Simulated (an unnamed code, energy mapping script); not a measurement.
**Spin model of TiClO from collinear orders**

Aim: the exchange couplings of TiClO from the energies of a few collinear orders, and the ordering temperature that they give.

Method: PBE with U = 3 eV on Ti d, ortho-atomic projectors; plane waves, U on orthogonalised atomic orbitals unless named otherwise, collinear spin, no spin–orbit coupling, in the unnamed code.

Most raw output is cut from this account.

The database entry behind the starting cell differs from later determinations by our own check (old inner coordinates), so it need not match the best structure at ambient conditions.

## 1. Starting point

It takes space group Pmmn (No. 59, orthorhombic). Conventional cell: a = 3.380 Å, b = 3.790 Å, c = 8.030 Å, α = 90.00°, β = 90.00°, γ = 90.00°. Nearest to Ti lie 4 O at 1.95 to 2.26 Å and 2 Cl at 2.32 Å. Nearest to Cl lie 2 Ti at 2.32 Å. Nearest to O lie 4 Ti at 1.95 to 2.26 Å. Farther neighbours and most contacts between anions are not listed.

A Hubbard U penalises fractional filling of the shell. It raises the cost of virtual hops to the neighbours, so couplings that rest on such hops usually weaken.

## 2. Which atoms carry moments

One run in the crystal's own cell, under PBE with U = 2.7 eV on Ti d, ortho-atomic projectors, shows which elements keep a moment. Transition or f elements with 0.3 μB or more enter the spin model; moments induced on other atoms do not.

Input file input.yaml:

```yaml
crystal:
  lattice:
    - [3.38, 0.0, 0.0]
    - [0.0, 3.79, 0.0]
    - [0.0, 0.0, 8.03]
  atoms:
    - { symbol: Ti, position: [0.0, 0.5, 0.122], spin: 1.0 }
    - { symbol: Ti, position: [0.5, 0.0, 0.878], spin: 1.0 }
    - { symbol: Cl, position: [0.5, 0.5, 0.32] }
    - { symbol: Cl, position: [0.0, 0.0, 0.68] }
    - { symbol: O, position: [0.5, 0.5, 0.935] }
    - { symbol: O, position: [0.0, 0.0, 0.065] }
magnetization:
  spin_polarized: true
kpoints:
  mp_grid: { grid: [8, 7, 4] }
hamiltonian:
  xc: pbe
  hubbard:
    sites: [{ species: Ti, l: d, u_eff: 2.7 }]
    projectors: ortho-atomic
scf:
  occupations: { method: fermi_dirac, width: 0.05 }
output:
  eigenvalues: true
```

The run is started by

```console
$ dft run input.yaml --threads 4 --pin off --max-ram 14336MiB --backend cpu --events-out ev --progress --plain --runs-dir out
```

Wall time 27 s (4 threads of Arm Neoverse V2, shared host); peak memory 1.3 GiB.

Spin moment in the sphere by atom:

| atom | spin moment in the sphere (μB) |
| --- | --- |
| Ti1 | 0.680 |
| Ti2 | 0.680 |
| Cl3 | 0.005 |
| Cl4 | 0.005 |
| O5 | -0.017 |
| O6 | -0.017 |

The run ends ferromagnetic; Ti carries the moments.

## 3. Seed run in the crystal's own cell

A corrected shell can settle in several orbital fillings. One parallel run, with an occupation width a fifth wider than the orders use, therefore is to supply the occupation matrices. All orders start from them.

Edit input.yaml of step 2 so:

```diff
@@ -19,6 +19,6 @@
   hubbard:
-    sites: [{ species: Ti, l: d, u_eff: 2.7 }]
+    sites: [{ species: Ti, l: d, u_eff: 3.0 }]
     projectors: ortho-atomic
 scf:
-  occupations: { method: fermi_dirac, width: 0.05 }
+  occupations: { method: fermi_dirac, width: 0.06 }
 output:
```

Run time: 54 s. Hardware: 4 threads; peak memory 1.6 GiB; 3.5 min of CPU time.

This step gave:

```yaml
final_state: ferromagnetic
electrons_in_the_corrected_shells: 2.400, 2.400 e
largest_moment: 0.681 μB
```

## 4. Parallel start in cell A (6 atoms)

The parallel order is the zero of energy for this cell and mesh.

input.yaml, the sections that differ from step 3:

```yaml
hamiltonian:
  xc: pbe
  hubbard:
    sites:
      - { species: Ti, l: d, u_eff: 3.0 }
      - { site: 0, l: d, u_eff: 3.0, starting_ns: [{ spin: up, occupation_matrix: ti1_major }, { spin: down, occupation_matrix: ti1_minor }] }
      - { site: 1, l: d, u_eff: 3.0, starting_ns: [{ spin: up, occupation_matrix: ti2_major }, { spin: down, occupation_matrix: ti2_minor }] }
    projectors: ortho-atomic
    occupation_matrices:
      ti1_major:
        matrix:
          - [0.83, 0.0, 0.0, -0.299, 0.0]
          - [0.0, 0.206, 0.0, 0.0, 0.0]
          - [0.0, 0.0, 0.13, 0.0, 0.0]
          - [-0.299, 0.0, 0.0, 0.416, 0.0]
          - [0.0, 0.0, 0.0, 0.0, 0.117]
      ti1_minor:
        matrix:
          - [0.093, 0.0, 0.0, 0.067, 0.0]
          - [0.0, 0.192, 0.0, 0.0, 0.0]
          - [0.0, 0.0, 0.114, 0.0, 0.0]
          - [0.067, 0.0, 0.0, 0.196, 0.0]
          - [0.0, 0.0, 0.0, 0.0, 0.105]
      ti2_major:
        matrix:
          - [0.83, 0.0, 0.0, -0.299, 0.0]
          - [0.0, 0.206, 0.0, 0.0, 0.0]
          - [0.0, 0.0, 0.13, 0.0, 0.0]
          - [-0.299, 0.0, 0.0, 0.416, 0.0]
          - [0.0, 0.0, 0.0, 0.0, 0.117]
      ti2_minor:
        matrix:
          - [0.093, 0.0, 0.0, 0.067, 0.0]
          - [0.0, 0.192, 0.0, 0.0, 0.0]
          - [0.0, 0.0, 0.114, 0.0, 0.0]
          - [0.067, 0.0, 0.0, 0.196, 0.0]
          - [0.0, 0.0, 0.0, 0.0, 0.105]
scf:
  occupations: { method: fermi_dirac, width: 0.05 }
output:
  eigenvalues: true
  write_density: true
  write_potential: true
  elf: true
  volumetric_format: npy
# crystal, magnetization, kpoints: as in step 3
```

The job ended after 8.6 s (4 threads; peak memory 0.66 GiB).

Spin moment in the sphere by atom:

| atom | spin moment in the sphere (μB) |
| --- | --- |
| Ti1 | 0.681 |
| Ti2 | 0.681 |
| Cl3 | 0.004 |
| Cl4 | 0.004 |
| O5 | -0.017 |
| O6 | -0.017 |

The run ends ferromagnetic.

Spin density in the ac plane at fractional y = 0.000, with atoms of Ti and Cl and O within 0.2 Å of it.

Ten even steps from '_' (-0.02 e/Å³) to '@' (0.83 e/Å³), each cell a mean:
```
______________--####--____________
________..::::++@@@@++::::..______
______..--**%%%%@@@@%%%%**--..____
______..::--==++@@@@++==--::..____
______________--%%%%--____________
______________..----..____________
________________....______________
__________________________________
__________________________________
__________________________________
__________________________________
__________________________________
__________________________________
__________________________________
__________________________________
__________________________________
__________________________________
__________________________________
__________________________________
__________________________________
__________________________________
__________________________________
__________________________________
______________........____________
```
Columns run along a (3.4 Å), rows up along c (8.0 Å). Atoms in or near the plane, at fractional coordinates: Ti at (0.50, 0.88), Cl at (0.00, 0.68), O at (0.00, 0.07).

ELF in the ac plane at fractional y = 0.000, with atoms of Ti and Cl and O within 0.2 Å of it. It is the smooth field of the valence electrons, not physical close to the nuclei.

Ten even steps from '_' (0.00) to '@' (0.89), each cell a mean:
```
%%##**==....::**%%%%**::....==**##
----::..::==****++++****==::..::--
........++%%%%--____--%%%%++......
====--::--++**++----++**++--::--==
%%%%##++--..--**####**--..--++##%%
%%%%@@@@##==::::====::::==##@@@@%%
++**%%@@@@%%++::....::++%%@@@@%%**
::==##@@@@%%**::....::**%%@@@@##==
##%%@@@@@@%%**::____::**%%@@@@@@%%
@@@@@@@@%%##==..____..==##%%@@@@@@
@@@@@@%%##==::________::==##%%@@@@
##****==::..____________..::==****
::::..________________________..::
__________________________________
__________________________________
__________________________________
__________________________________
..________________________________
====--::____________________::--==
%%%%##++--..____________..--++##%%
@@@@@@%%**==..________..==**%%@@@@
++**%%@@%%**::________::**%%@@%%**
--++%%@@%%++::........::++%%@@%%++
%%%%@@@@**::....----....::**@@@@%%
```
Columns run along a (3.4 Å), rows up along c (8.0 Å). Atoms in or near the plane, at fractional coordinates: Ti at (0.50, 0.88), Cl at (0.00, 0.68), O at (0.00, 0.07).

## 5. Compensated +− start in cell A (6 atoms)

This order reverses 4 of the 4 neighbours at 3.21 Å, 0 of the 2 neighbours at 3.38 Å and 0 of the 2 neighbours at 3.79 Å, counted for an average magnetic atom.

Edit input.yaml of step 4 so:

```diff
@@ -7,3 +7,3 @@
     - { symbol: Ti, position: [0.0, 0.5, 0.122], spin: 1.0 }
-    - { symbol: Ti, position: [0.5, 0.0, 0.878], spin: 1.0 }
+    - { symbol: Ti, position: [0.5, 0.0, 0.878], spin: -1.0 }
     - { symbol: Cl, position: [0.5, 0.5, 0.32] }
@@ -22,3 +22,3 @@
       - { site: 0, l: d, u_eff: 3.0, starting_ns: [{ spin: up, occupation_matrix: ti1_major }, { spin: down, occupation_matrix: ti1_minor }] }
-      - { site: 1, l: d, u_eff: 3.0, starting_ns: [{ spin: up, occupation_matrix: ti2_major }, { spin: down, occupation_matrix: ti2_minor }] }
+      - { site: 1, l: d, u_eff: 3.0, starting_ns: [{ spin: up, occupation_matrix: ti2_minor }, { spin: down, occupation_matrix: ti2_major }] }
     projectors: ortho-atomic
```

The job ended after 16 s (4 threads; peak memory 0.63 GiB).

Spin moment in the sphere by atom:

| atom | spin moment in the sphere (μB) |
| --- | --- |
| Ti1 | 0.678 |
| Ti2 | -0.678 |
| Cl3 | 0.004 |
| Cl4 | -0.004 |
| O5 | 0.030 |
| O6 | -0.030 |

The run ends antiferromagnetic, 0.48 meV a magnetic atom below the parallel order of its cell.

Spin density in the ac plane at fractional y = 0.000, with atoms of Ti and Cl and O within 0.2 Å of it.

Ten even steps from '0' (-0.82 e/Å³) to '9' (0.02 e/Å³), each cell a mean:
```
99999996226999999
99998774004778999
99986311001136899
99987654004567899
99999996116999999
99999998668999999
99999999889999999
99999999999999999
99999999999999999
99999999999999999
99999999999999999
99999999999999999
99999999999999999
99999999999999999
99999999999999999
99999999999999999
99999999999999999
99999999999999999
99999999999999999
99999999999999999
99999999999999999
99999999999999999
99999999999999999
99999998888999999
```
Columns run along a (3.4 Å), rows up along c (8.0 Å). Atoms in or near the plane, at fractional coordinates: Ti at (0.50, 0.88), Cl at (0.00, 0.68), O at (0.00, 0.07).

ELF in the ac plane at fractional y = 0.000, with atoms of Ti and Cl and O within 0.2 Å of it. It is the smooth field of the valence electrons, not physical close to the nuclei.

Values, 24 rows by 14 columns, each cell a mean:
```
0.72 0.67 0.52 0.24 0.11 0.32 0.64 0.76 0.61 0.25 0.11 0.28 0.55 0.69
0.29 0.25 0.17 0.18 0.41 0.57 0.53 0.49 0.54 0.55 0.37 0.17 0.18 0.26
0.12 0.12 0.15 0.38 0.71 0.63 0.22 0.05 0.28 0.70 0.66 0.33 0.14 0.11
0.38 0.34 0.24 0.25 0.49 0.57 0.41 0.32 0.44 0.58 0.44 0.24 0.26 0.35
0.75 0.73 0.61 0.35 0.19 0.35 0.61 0.71 0.58 0.29 0.20 0.40 0.64 0.73
0.78 0.81 0.84 0.74 0.43 0.21 0.33 0.42 0.30 0.23 0.49 0.77 0.84 0.81
0.48 0.65 0.82 0.86 0.75 0.40 0.20 0.16 0.21 0.48 0.78 0.86 0.80 0.62
0.28 0.51 0.77 0.85 0.79 0.52 0.20 0.10 0.22 0.60 0.82 0.85 0.75 0.46
0.69 0.77 0.84 0.84 0.76 0.46 0.15 0.06 0.17 0.55 0.78 0.85 0.83 0.75
0.89 0.89 0.87 0.81 0.67 0.34 0.08 0.03 0.10 0.42 0.70 0.83 0.87 0.89
0.86 0.84 0.79 0.67 0.43 0.15 0.03 0.01 0.04 0.20 0.49 0.69 0.80 0.85
0.64 0.60 0.48 0.30 0.12 0.03 0.01 0.01 0.01 0.04 0.15 0.33 0.50 0.61
0.21 0.17 0.10 0.04 0.01 0.01 0.00 0.00 0.00 0.01 0.02 0.05 0.11 0.18
0.01 0.01 0.01 0.01 0.01 0.01 0.01 0.01 0.01 0.01 0.01 0.01 0.01 0.01
0.00 0.00 0.00 0.01 0.01 0.01 0.02 0.02 0.02 0.01 0.01 0.01 0.00 0.00
0.00 0.00 0.01 0.01 0.01 0.02 0.02 0.02 0.02 0.02 0.01 0.01 0.01 0.00
0.01 0.01 0.01 0.01 0.01 0.02 0.02 0.02 0.02 0.02 0.01 0.01 0.01 0.01
0.10 0.07 0.04 0.02 0.01 0.01 0.02 0.02 0.01 0.01 0.01 0.02 0.04 0.08
0.42 0.36 0.24 0.11 0.04 0.02 0.01 0.01 0.01 0.02 0.05 0.13 0.26 0.38
0.74 0.70 0.58 0.39 0.17 0.04 0.02 0.01 0.02 0.06 0.20 0.42 0.61 0.71
0.81 0.82 0.78 0.66 0.41 0.14 0.04 0.02 0.04 0.18 0.46 0.69 0.79 0.82
0.48 0.65 0.79 0.76 0.55 0.22 0.07 0.05 0.08 0.29 0.61 0.77 0.78 0.62
0.37 0.59 0.79 0.78 0.53 0.19 0.11 0.11 0.11 0.25 0.59 0.79 0.77 0.55
0.74 0.79 0.81 0.67 0.29 0.12 0.24 0.33 0.21 0.13 0.36 0.70 0.81 0.78
```
Columns run along a (3.4 Å), rows up along c (8.0 Å). Atoms in or near the plane, at fractional coordinates: Ti at (0.50, 0.88), Cl at (0.00, 0.68), O at (0.00, 0.07).

## 6. Parallel start in cell B (12 atoms)

A new cell needs its own zero of energy.

Input file input.yaml:

```yaml
crystal:
  lattice:
    - [0.0, 3.79, 0.0]
    - [6.76, 0.0, 0.0]
    - [-3.38, 0.0, -8.03]
  atoms:
    - { symbol: Ti, position: [0.5, 0.939, 0.878], spin: 1.0 }
    - { symbol: Ti, position: [0.5, 0.439, 0.878], spin: 1.0 }
    - { symbol: Ti, position: [0.0, 0.811, 0.122], spin: 1.0 }
    - { symbol: Ti, position: [0.0, 0.311, 0.122], spin: 1.0 }
    - { symbol: Cl, position: [0.5, 0.09, 0.68] }
    - { symbol: Cl, position: [0.5, 0.59, 0.68] }
    - { symbol: Cl, position: [0.0, 0.66, 0.32] }
    - { symbol: Cl, position: [0.0, 0.16, 0.32] }
    - { symbol: O, position: [0.5, 0.7825, 0.065] }
    - { symbol: O, position: [0.5, 0.2825, 0.065] }
    - { symbol: O, position: [0.0, 0.9675, 0.935] }
    - { symbol: O, position: [0.0, 0.4675, 0.935] }
magnetization:
  spin_polarized: true
kpoints:
  mp_grid: { grid: [7, 4, 4] }
hamiltonian:
  xc: pbe
  hubbard:
    sites:
      - { species: Ti, l: d, u_eff: 3.0 }
      - { site: 0, l: d, u_eff: 3.0, starting_ns: [{ spin: up, occupation_matrix: ti1_major }, { spin: down, occupation_matrix: ti1_minor }] }
      - { site: 1, l: d, u_eff: 3.0, starting_ns: [{ spin: up, occupation_matrix: ti1_major }, { spin: down, occupation_matrix: ti1_minor }] }
      - { site: 2, l: d, u_eff: 3.0, starting_ns: [{ spin: up, occupation_matrix: ti2_major }, { spin: down, occupation_matrix: ti2_minor }] }
      - { site: 3, l: d, u_eff: 3.0, starting_ns: [{ spin: up, occupation_matrix: ti2_major }, { spin: down, occupation_matrix: ti2_minor }] }
    projectors: ortho-atomic
    occupation_matrices:
      ti1_major:
        matrix:
          - [0.83, 0.0, 0.0, -0.299, 0.0]
          - [0.0, 0.206, 0.0, 0.0, 0.0]
          - [0.0, 0.0, 0.13, 0.0, 0.0]
          - [-0.299, 0.0, 0.0, 0.416, 0.0]
          - [0.0, 0.0, 0.0, 0.0, 0.117]
      ti1_minor:
        matrix:
          - [0.093, 0.0, 0.0, 0.067, 0.0]
          - [0.0, 0.192, 0.0, 0.0, 0.0]
          - [0.0, 0.0, 0.114, 0.0, 0.0]
          - [0.067, 0.0, 0.0, 0.196, 0.0]
          - [0.0, 0.0, 0.0, 0.0, 0.105]
      ti2_major:
        matrix:
          - [0.83, 0.0, 0.0, -0.299, 0.0]
          - [0.0, 0.206, 0.0, 0.0, 0.0]
          - [0.0, 0.0, 0.13, 0.0, 0.0]
          - [-0.299, 0.0, 0.0, 0.416, 0.0]
          - [0.0, 0.0, 0.0, 0.0, 0.117]
      ti2_minor:
        matrix:
          - [0.093, 0.0, 0.0, 0.067, 0.0]
          - [0.0, 0.192, 0.0, 0.0, 0.0]
          - [0.0, 0.0, 0.114, 0.0, 0.0]
          - [0.067, 0.0, 0.0, 0.196, 0.0]
          - [0.0, 0.0, 0.0, 0.0, 0.105]
scf:
  occupations: { method: fermi_dirac, width: 0.05 }
output:
  eigenvalues: true
```

Wall time 20 s (4 threads); peak memory 1.1 GiB; 76 s of CPU time.

The run ends ferromagnetic. For each magnetic atom its energy differs from the parallel run of the first cell by 0.01 meV, an error that one common reference would have brought in.

## 7. Run 4 (compensated +−+−; cell B, 12 atoms)

This order reverses 2 of the 4 neighbours at 3.21 Å, 2 of the 2 neighbours at 3.38 Å and 0 of the 2 neighbours at 3.79 Å, counted for an average magnetic atom.

Edit input.yaml of step 6 so:

```diff
@@ -7,5 +7,5 @@
     - { symbol: Ti, position: [0.5, 0.939, 0.878], spin: 1.0 }
-    - { symbol: Ti, position: [0.5, 0.439, 0.878], spin: 1.0 }
+    - { symbol: Ti, position: [0.5, 0.439, 0.878], spin: -1.0 }
     - { symbol: Ti, position: [0.0, 0.811, 0.122], spin: 1.0 }
-    - { symbol: Ti, position: [0.0, 0.311, 0.122], spin: 1.0 }
+    - { symbol: Ti, position: [0.0, 0.311, 0.122], spin: -1.0 }
     - { symbol: Cl, position: [0.5, 0.09, 0.68] }
@@ -28,5 +28,5 @@
       - { site: 0, l: d, u_eff: 3.0, starting_ns: [{ spin: up, occupation_matrix: ti1_major }, { spin: down, occupation_matrix: ti1_minor }] }
-      - { site: 1, l: d, u_eff: 3.0, starting_ns: [{ spin: up, occupation_matrix: ti1_major }, { spin: down, occupation_matrix: ti1_minor }] }
+      - { site: 1, l: d, u_eff: 3.0, starting_ns: [{ spin: up, occupation_matrix: ti1_minor }, { spin: down, occupation_matrix: ti1_major }] }
       - { site: 2, l: d, u_eff: 3.0, starting_ns: [{ spin: up, occupation_matrix: ti2_major }, { spin: down, occupation_matrix: ti2_minor }] }
-      - { site: 3, l: d, u_eff: 3.0, starting_ns: [{ spin: up, occupation_matrix: ti2_major }, { spin: down, occupation_matrix: ti2_minor }] }
+      - { site: 3, l: d, u_eff: 3.0, starting_ns: [{ spin: up, occupation_matrix: ti2_minor }, { spin: down, occupation_matrix: ti2_major }] }
     projectors: ortho-atomic
```

It took 15 s on 4 threads; peak memory 1.2 GiB; 58 s of CPU time.

The run ends antiferromagnetic, 22.91 meV a magnetic atom below the parallel order of its cell.

## 8. Uncompensated +++− start in cell B (12 atoms)

This order reverses 2 of the 4 neighbours at 3.21 Å, 1 of the 2 neighbours at 3.38 Å and 0 of the 2 neighbours at 3.79 Å, counted for an average magnetic atom.

Edit input.yaml of step 7 so:

```diff
@@ -7,3 +7,3 @@
     - { symbol: Ti, position: [0.5, 0.939, 0.878], spin: 1.0 }
-    - { symbol: Ti, position: [0.5, 0.439, 0.878], spin: -1.0 }
+    - { symbol: Ti, position: [0.5, 0.439, 0.878], spin: 1.0 }
     - { symbol: Ti, position: [0.0, 0.811, 0.122], spin: 1.0 }
@@ -28,3 +28,3 @@
       - { site: 0, l: d, u_eff: 3.0, starting_ns: [{ spin: up, occupation_matrix: ti1_major }, { spin: down, occupation_matrix: ti1_minor }] }
-      - { site: 1, l: d, u_eff: 3.0, starting_ns: [{ spin: up, occupation_matrix: ti1_minor }, { spin: down, occupation_matrix: ti1_major }] }
+      - { site: 1, l: d, u_eff: 3.0, starting_ns: [{ spin: up, occupation_matrix: ti1_major }, { spin: down, occupation_matrix: ti1_minor }] }
       - { site: 2, l: d, u_eff: 3.0, starting_ns: [{ spin: up, occupation_matrix: ti2_major }, { spin: down, occupation_matrix: ti2_minor }] }
```

Wall time 34 s (4 threads); peak memory 1 GiB.

The run ends ferrimagnetic, 11.60 meV a magnetic atom below the parallel order of its cell.

(Continued in part 2 of 2.)

[Logs and program files are shortened in this print: banners, set-up blocks, solver, clock and traceback lines can be left out without a mark of their own.]

[Logs are printed without paths, hosts, clocks, repeated set-up lines and the standing remarks that a program may print on its own settings, such as how far it seeks lower states.]

[Hosts, paths, dates, database ids (printed as entryN), source tags and the programs' standing remarks are cut or masked in the printed files.]

[Where a cell is said to come from a database of computed structures, the database is the Materials Project.]
